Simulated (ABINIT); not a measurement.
# A GW chain in ABINIT: AlAs (F-43m)

Wanted: ground state, empty states, screening and self-energy for AlAs (F-43m).

Main program and level: ABINIT 10.8.3; LDA and many-body steps on it, plane waves.

**What was measured.**

- Gap 3.018 eV: lowest direct gap at Gamma; earlier measurement quoted from literature, technique not stated; 300 K; bulk crystal (pure AlAs, literature value used as model input) (quoted in “Simultaneous Measurement of Mid-Infrared Refractive Indices in Thin-Film Heterostructures: Methodology and Results for GaAs/AlGaAs”, 2023, arxiv:2301.08293).

## 1. The structure

The structure is cubic, space group F-43m (No. 216). Conventional cell: a = 5.661 Å, b = 5.661 Å, c = 5.661 Å, α = 90.00°, β = 90.00°, γ = 90.00°. Al has 4 As at 2.45 Å nearest. Nearest to As lie 4 Al at 2.45 Å. Farther neighbours are not listed.

The cell and positions come from the Crystallography Open Database and are kept as given unless a step says otherwise.

## 2. Ground state

This step: ABINIT 10.8.3; DFT, LDA, plane waves, norm-conserving pseudopotentials.

The ground-state density comes first.

The input, run.abi:

```
acell 3*1.0 Angstrom
rprim 
  0.000000000000 2.830400000000 2.830400000000
  2.830400000000 0.000000000000 2.830400000000
  2.830400000000 2.830400000000 -0.000000000000
ntypat 2
znucl 13 33
natom 2
typat 1 2
xred 
  0.000000000000 0.000000000000 0.000000000000
  0.250000000000 0.250000000000 0.250000000000
pp_dirpath "pseudos"
pseudos "Al.upf, As.upf"
ecut 44
ngkpt 6 6 6
nshiftk 1
shiftk 0 0 0
kptopt 1
chksymbreak 0
nband 18
occopt 1
tolvrs 1e-10
nstep 60
prtwf 0
indata_prefix "in"
outdata_prefix "out"
tmpdata_prefix "tmp"
```

On the command line:

```console
$ OMP_NUM_THREADS=1 mpirun -n 8 abinit run.abi > log
```

Numbers of over 12 decimals in the logs are rounded to 6 here.

The program printed:

```text
.Version 10.8.3 of ABINIT. v10.8.2 released Aug 2026.

 Symmetries : space group F-4 3 m (#216); Bravais cF (face-center cubic)
================================================================================
 Values of the parameters that define the memory need of the present run
     intxc =       0    ionmov =       0      iscf =       7    lmnmax =       6
     lnmax =       6     mgfft =      48  mpssoang =       3    mqgrid =    3001
     natom =       2  nloc_mem =       1    nspden =       1   nspinor =       1
    nsppol =       1      nsym =      24    n1xccc =    2501    ntypat =       2
    occopt =       1   xclevel =       1
-    mband =          18        mffmem =           1         mkmem =           2
       mpw =        4285          nfft =      110592          nkpt =          16
================================================================================
  Rough estimation (10% accuracy) of disk space for files :
================================================================================

--------------------------------------------------------------------------------
------------- Echo of variables that govern the present computation ------------
--------------------------------------------------------------------------------
 -outvars: echo values of preprocessed input variables --------
            acell      1.8897261259E+00  1.8897261259E+00  1.8897261259E+00 Bohr

      chksymbreak           0
             ecut      4.40000000E+01 Hartree
-          fftalg         312

              ixc       -1012
              kpt      0.00000000E+00  0.00000000E+00  0.00000000E+00
                       1.66666667E-01  0.00000000E+00  0.00000000E+00
                       3.33333333E-01  0.00000000E+00  0.00000000E+00
                       5.00000000E-01  0.00000000E+00  0.00000000E+00
                       1.66666667E-01  1.66666667E-01  0.00000000E+00
                       3.33333333E-01  1.66666667E-01  0.00000000E+00
                       5.00000000E-01  1.66666667E-01  0.00000000E+00
                      -3.33333333E-01  1.66666667E-01  0.00000000E+00
                      -1.66666667E-01  1.66666667E-01  0.00000000E+00
   [... 5 further rows ...]
                      -3.33333333E-01  3.33333333E-01  1.66666667E-01
                      -3.33333333E-01  5.00000000E-01  1.66666667E-01
         kptrlatt        6    0    0      0    6    0      0    0    6
          kptrlen      4.53850618E+01
P           mkmem           2
            natom           2
            nband          18
            ngfft          48      48      48
             nkpt          16
            nstep          60
             nsym          24
           ntypat           2
              occ      2.000000  2.000000  2.000000  2.000000  2.000000  2.000000
                       2.000000  2.000000  2.000000  2.000000  2.000000  2.000000
                       2.000000  0.000000  0.000000  0.000000  0.000000  0.000000
            prtwf           0
            rprim      0.0000000000E+00  2.8304000000E+00  2.8304000000E+00
[...]
spgroup         216

           tolvrs      1.00000000E-10

             xred      0.0000000000E+00  0.0000000000E+00  0.0000000000E+00
[...]
znucl       13.00000   33.00000

================================================================================

 chkinp: Checking input parameters for consistency.

================================================================================
== DATASET  1 ==================================================================
-   mpi_nproc: 8, omp_nthreads: 1 (-1 if OMP is not activated)

--- !DatasetInfo
iteration_state: {dtset: 1, }
dimensions: {natom: 2, nkpt: 16, mband: 18, nsppol: 1, nspinor: 1, nspden: 1, mpw: 4285, }
cutoff_energies: {ecut:  44.0, pawecutdg:  -1.0, }
electrons: {nelect:   2.60000000E+01, charge:   0.00000000E+00, occopt:   1.00000000E+00, tsmear:   1.00000000E-02, }

 Real(R)+Recip(G) space primitive vectors, cartesian coordinates (Bohr,Bohr^-1):
 R(1)=  0.0000000  5.3486808  5.3486808  G(1)= -0.0934810  0.0934810  0.0934810
 R(2)=  5.3486808  0.0000000  5.3486808  G(2)=  0.0934810 -0.0934810  0.0934810
 R(3)=  5.3486808  5.3486808  0.0000000  G(3)=  0.0934810  0.0934810 -0.0934810
 Unit cell volume ucvol=  3.0603426E+02 bohr^3
 Angles (23,13,12)=  6.00000000E+01  6.00000000E+01  6.00000000E+01 degrees

 getcut: wavevector=  0.0000  0.0000  0.0000  ngfft=  48  48  48
         ecut(hartree)=     44.000   => boxcut(ratio)=   2.12514

--- Pseudopotential description ------------------------------------------------
- Al Generated using ONCVPSP code by D. R. Hamann
- 13.00000   3.00000  180309                  znucl, zion, pspdat
12 -1012 2 -1 1854                            pspcod,pspxc,lmax,lloc,mmax
     nproj     2     2     2
  pspatm : epsatm=    0.57439143
         --- l  ekb(1:nproj) -->
[...]
pspatm: atomic psp has been read  and splines computed

- As Generated using ONCVPSP code by D. R. Hamann
- 33.00000  23.00000  180309                  znucl, zion, pspdat
12 -1012 2 -1 1326                            pspcod,pspxc,lmax,lloc,mmax
     nproj     2     2     2
  pspatm : epsatm=   24.70505022
         --- l  ekb(1:nproj) -->
[...]
2  -10.058836   -4.332574
 pspatm: atomic psp has been read  and splines computed

   6.57265483E+02                                ecore*ucvol(ha*bohr**3)
--------------------------------------------------------------------------------

_setup2: Arith. and geom. avg. npw (full set) are    4268.069    4268.053

================================================================================

--- !BeginCycle
iteration_state: {dtset: 1, }
solver: {iscf: 7, nstep: 60, nline: 4, wfoptalg: 0, }
tolerances: {tolvrs: 1.00E-10, }

     iter   Etot(hartree)      deltaE(h)  residm     vres2
 ETOT  1  -308.97401922253    -3.090E+02 1.379E+00 9.302E+01
 ETOT  2  -310.65587718168    -1.682E+00 1.557E-01 4.638E+02
 ETOT  3  -310.70005741235    -4.418E-02 1.391E-02 1.215E+02
 ETOT  4  -310.71410550740    -1.405E-02 2.897E-03 1.654E+00
 ETOT  5  -310.71425700097    -1.515E-04 7.165E-04 1.626E-02
 ETOT  6  -310.71425895939    -1.958E-06 5.685E-04 1.102E-03
 ETOT  7  -310.71425906983    -1.104E-07 8.510E-04 1.619E-05
 ETOT  8  -310.71425907036    -5.331E-10 3.933E-05 6.044E-06
 ETOT  9  -310.71425907089    -5.290E-10 2.504E-05 8.639E-07
 ETOT 10  -310.71425907105    -1.598E-10 2.385E-05 3.343E-10
 ETOT 11  -310.71425907101     3.763E-11 1.483E-05 2.583E-12

 At SCF step   11       vres2   =  2.58E-12 < tolvrs=  1.00E-10 =>converged.

 Cartesian components of stress tensor (hartree/bohr^3)
  sigma(1 1)=  3.03466761E-04  sigma(3 2)=  0.00000000E+00
  sigma(2 2)=  3.03466761E-04  sigma(3 1)=  0.00000000E+00
  sigma(3 3)=  3.03466761E-04  sigma(2 1)=  0.00000000E+00

--- !ResultsGS
iteration_state: {dtset: 1, }
comment   : Summary of ground state results
lattice_vectors:
- [  0.0000000,   5.3486808,   5.3486808, ]
- [  5.3486808,   0.0000000,   5.3486808, ]
- [  5.3486808,   5.3486808,  -0.0000000, ]
lattice_lengths: [   7.56418,    7.56418,    7.56418, ]
lattice_angles: [ 60.000,  60.000,  60.000, ] # degrees, (23, 13, 12)
lattice_volume:   3.0603426E+02
convergence: {deltae:  3.763E-11, res2:  2.583E-12, residm:  1.483E-05, diffor: null, }
etotal    :  -3.10714259E+02
entropy   :   0.00000000E+00
fermie    :   1.65555703E-01
cartesian_stress_tensor: # hartree/bohr^3
- [  3.03466761E-04,   0.00000000E+00,   0.00000000E+00, ]
- [  0.00000000E+00,   3.03466761E-04,   0.00000000E+00, ]
- [  0.00000000E+00,   0.00000000E+00,   3.03466761E-04, ]
pressure_GPa:  -8.9283E+00
xred      :
- [  0.0000E+00,   0.0000E+00,   0.0000E+00, Al]
- [  2.5000E-01,   2.5000E-01,   2.5000E-01, As]
cartesian_forces: # hartree/bohr
- [ -3.93298675E-30,   7.86597349E-31,   2.35979205E-30, ]
- [  3.93298675E-30,  -7.86597349E-31,  -2.35979205E-30, ]
force_length_stats: {min:   4.65357268E-30, max:   4.65357268E-30, mean:   4.65357268E-30, }

 Integrated electronic density in atomic spheres:
 ------------------------------------------------
 Atom  Sphere_radius  Integrated_density
    1        2.00000          0.90663677
    2        2.00000         20.44856946
================================================================================

 ----iterations are completed or convergence reached----

 Mean square residual over all n,k,spin=   60.896E-09; max=  14.833E-06
 reduced coordinates (array xred) for    2 atoms
       0.000000000000      0.000000000000      0.000000000000
       0.250000000000      0.250000000000      0.250000000000
 rms dE/dt=  2.0611E-29; max dE/dt=  3.3658E-29; dE/dt below (all hartree)
    1       0.000000000000      0.000000000000      0.000000000000
    2       0.000000000000     -0.000000000000     -0.000000000000

 cartesian coordinates (angstrom) at end:
    1      0.000000     0.000000     0.000000
    2      1.415200     1.415200     1.415200

 cartesian forces (hartree/bohr) at end:
    1     -0.000000     0.000000     0.000000
    2      0.000000    -0.000000    -0.000000
 frms,max,avg= 2.6867414E-30 3.9329867E-30   0.000E+00  0.000E+00  0.000E+00 h/b

 cartesian forces (eV/Angstrom) at end:
    1     -0.000000     0.000000     0.000000
    2      0.000000    -0.000000    -0.000000
 frms,max,avg= 1.3815780E-28 2.0224231E-28   0.000E+00  0.000E+00  0.000E+00 e/A
 length scales=  1.889726125908  1.889726125908  1.889726125908 bohr
              =  1.000000000000  1.000000000000  1.000000000000 angstroms
 prteigrs : about to open file out_EIG
 Fermi (or HOMO) energy (hartree) =   0.16556   Average Vxc (hartree)=  -0.35174
 Eigenvalues (hartree) for nkpt=  16  k points:
 kpt#   1, nband= 18, wtk=  0.00463, kpt=  0.0000  0.0000  0.0000 (reduced coord)
  -6.56497   -4.50276   -4.50276   -4.50276   -1.10324   -1.10324   -1.10324   -1.10277
  -1.10277   -0.27255    0.16556    0.16556    0.16556    0.23293    0.32201    0.32201
   0.32201    0.48256
 prteigrs : prtvol=0 or 1, do not print more k-points.

--- !EnergyTerms
iteration_state     : {dtset: 1, }
comment             : Components of total free energy in Hartree
kinetic             :  1.36843639517968E+02
hartree             :  1.42441538599843E+02
xc                  : -3.20908748930838E+01
Ewald energy        : -1.20465356001332E+02
psp_core            :  2.14768597445819E+00
local_psp           : -3.63838888568851E+02
non_local_psp       : -7.57520037000167E+01
total_energy        : -3.10714259071014E+02
total_energy_eV     : -8.45496571571517E+03
band_energy         : -5.12319864911791E+01

 Cartesian components of stress tensor (hartree/bohr^3)
  sigma(1 1)=  3.03466761E-04  sigma(3 2)=  0.00000000E+00
  sigma(2 2)=  3.03466761E-04  sigma(3 1)=  0.00000000E+00
  sigma(3 3)=  3.03466761E-04  sigma(2 1)=  0.00000000E+00

-Cartesian components of stress tensor (GPa)         [Pressure= -8.9283E+00 GPa]
- sigma(1 1)=  8.92830037E+00  sigma(3 2)=  0.00000000E+00
- sigma(2 2)=  8.92830037E+00  sigma(3 1)=  0.00000000E+00
- sigma(3 3)=  8.92830037E+00  sigma(2 1)=  0.00000000E+00

== END DATASET(S) ==============================================================
================================================================================

 -outvars: echo values of variables after computation  --------
           etotal     -3.1071425907E+02
            nband          18
             nkpt          16
          spgroup         216
 [... the other variables as echoed above ...]

 Calculation completed.
```

Elapsed: 6.6 s, on 8 MPI ranks of Arm Neoverse V2, shared host; peak memory 0.65 GiB; 52 s of CPU time.

This step gave:

```yaml
total_energy: -8454.9657 eV
gap: 1.346 eV
k_of_the_valence_top: 0, 0, 0
k_of_the_conduction_bottom: 0.5, 0.5, 0
least_direct_gap: 1.833 eV
pressure: -8.928 GPa
```

The gap is indirect, with the least direct gap 0.49 eV higher.

The cutoff was set for levels, not for stress, so the pressure can be off by some GPa.

(Continued in part 2 of 3.)

[Paths, hosts, dates, memory and timing lines, banners, echoed tables and standing remarks are left out of the program output.]

[Logs are printed without paths, hosts, clocks, repeated set-up lines and the standing remarks that a program may print on its own settings, such as how far it seeks lower states.]

[Runs of the session that timed out or met a known fault of the program may be left out.]

[Hosts, paths, dates, database ids (printed as entryN), source tags and the programs' standing remarks are cut or masked in the printed files.]

[G0W0 gaps are taken among the corrected bands and points alone; a level outside them can change the order at an edge.]

[Where the unnamed code stands beside ABINIT at settings called matched, ABINIT's density can come from a denser mesh and the files from another edition; pairs whose starting gaps differed by over 0.03 eV were left out, so agreement reads better than it is.]
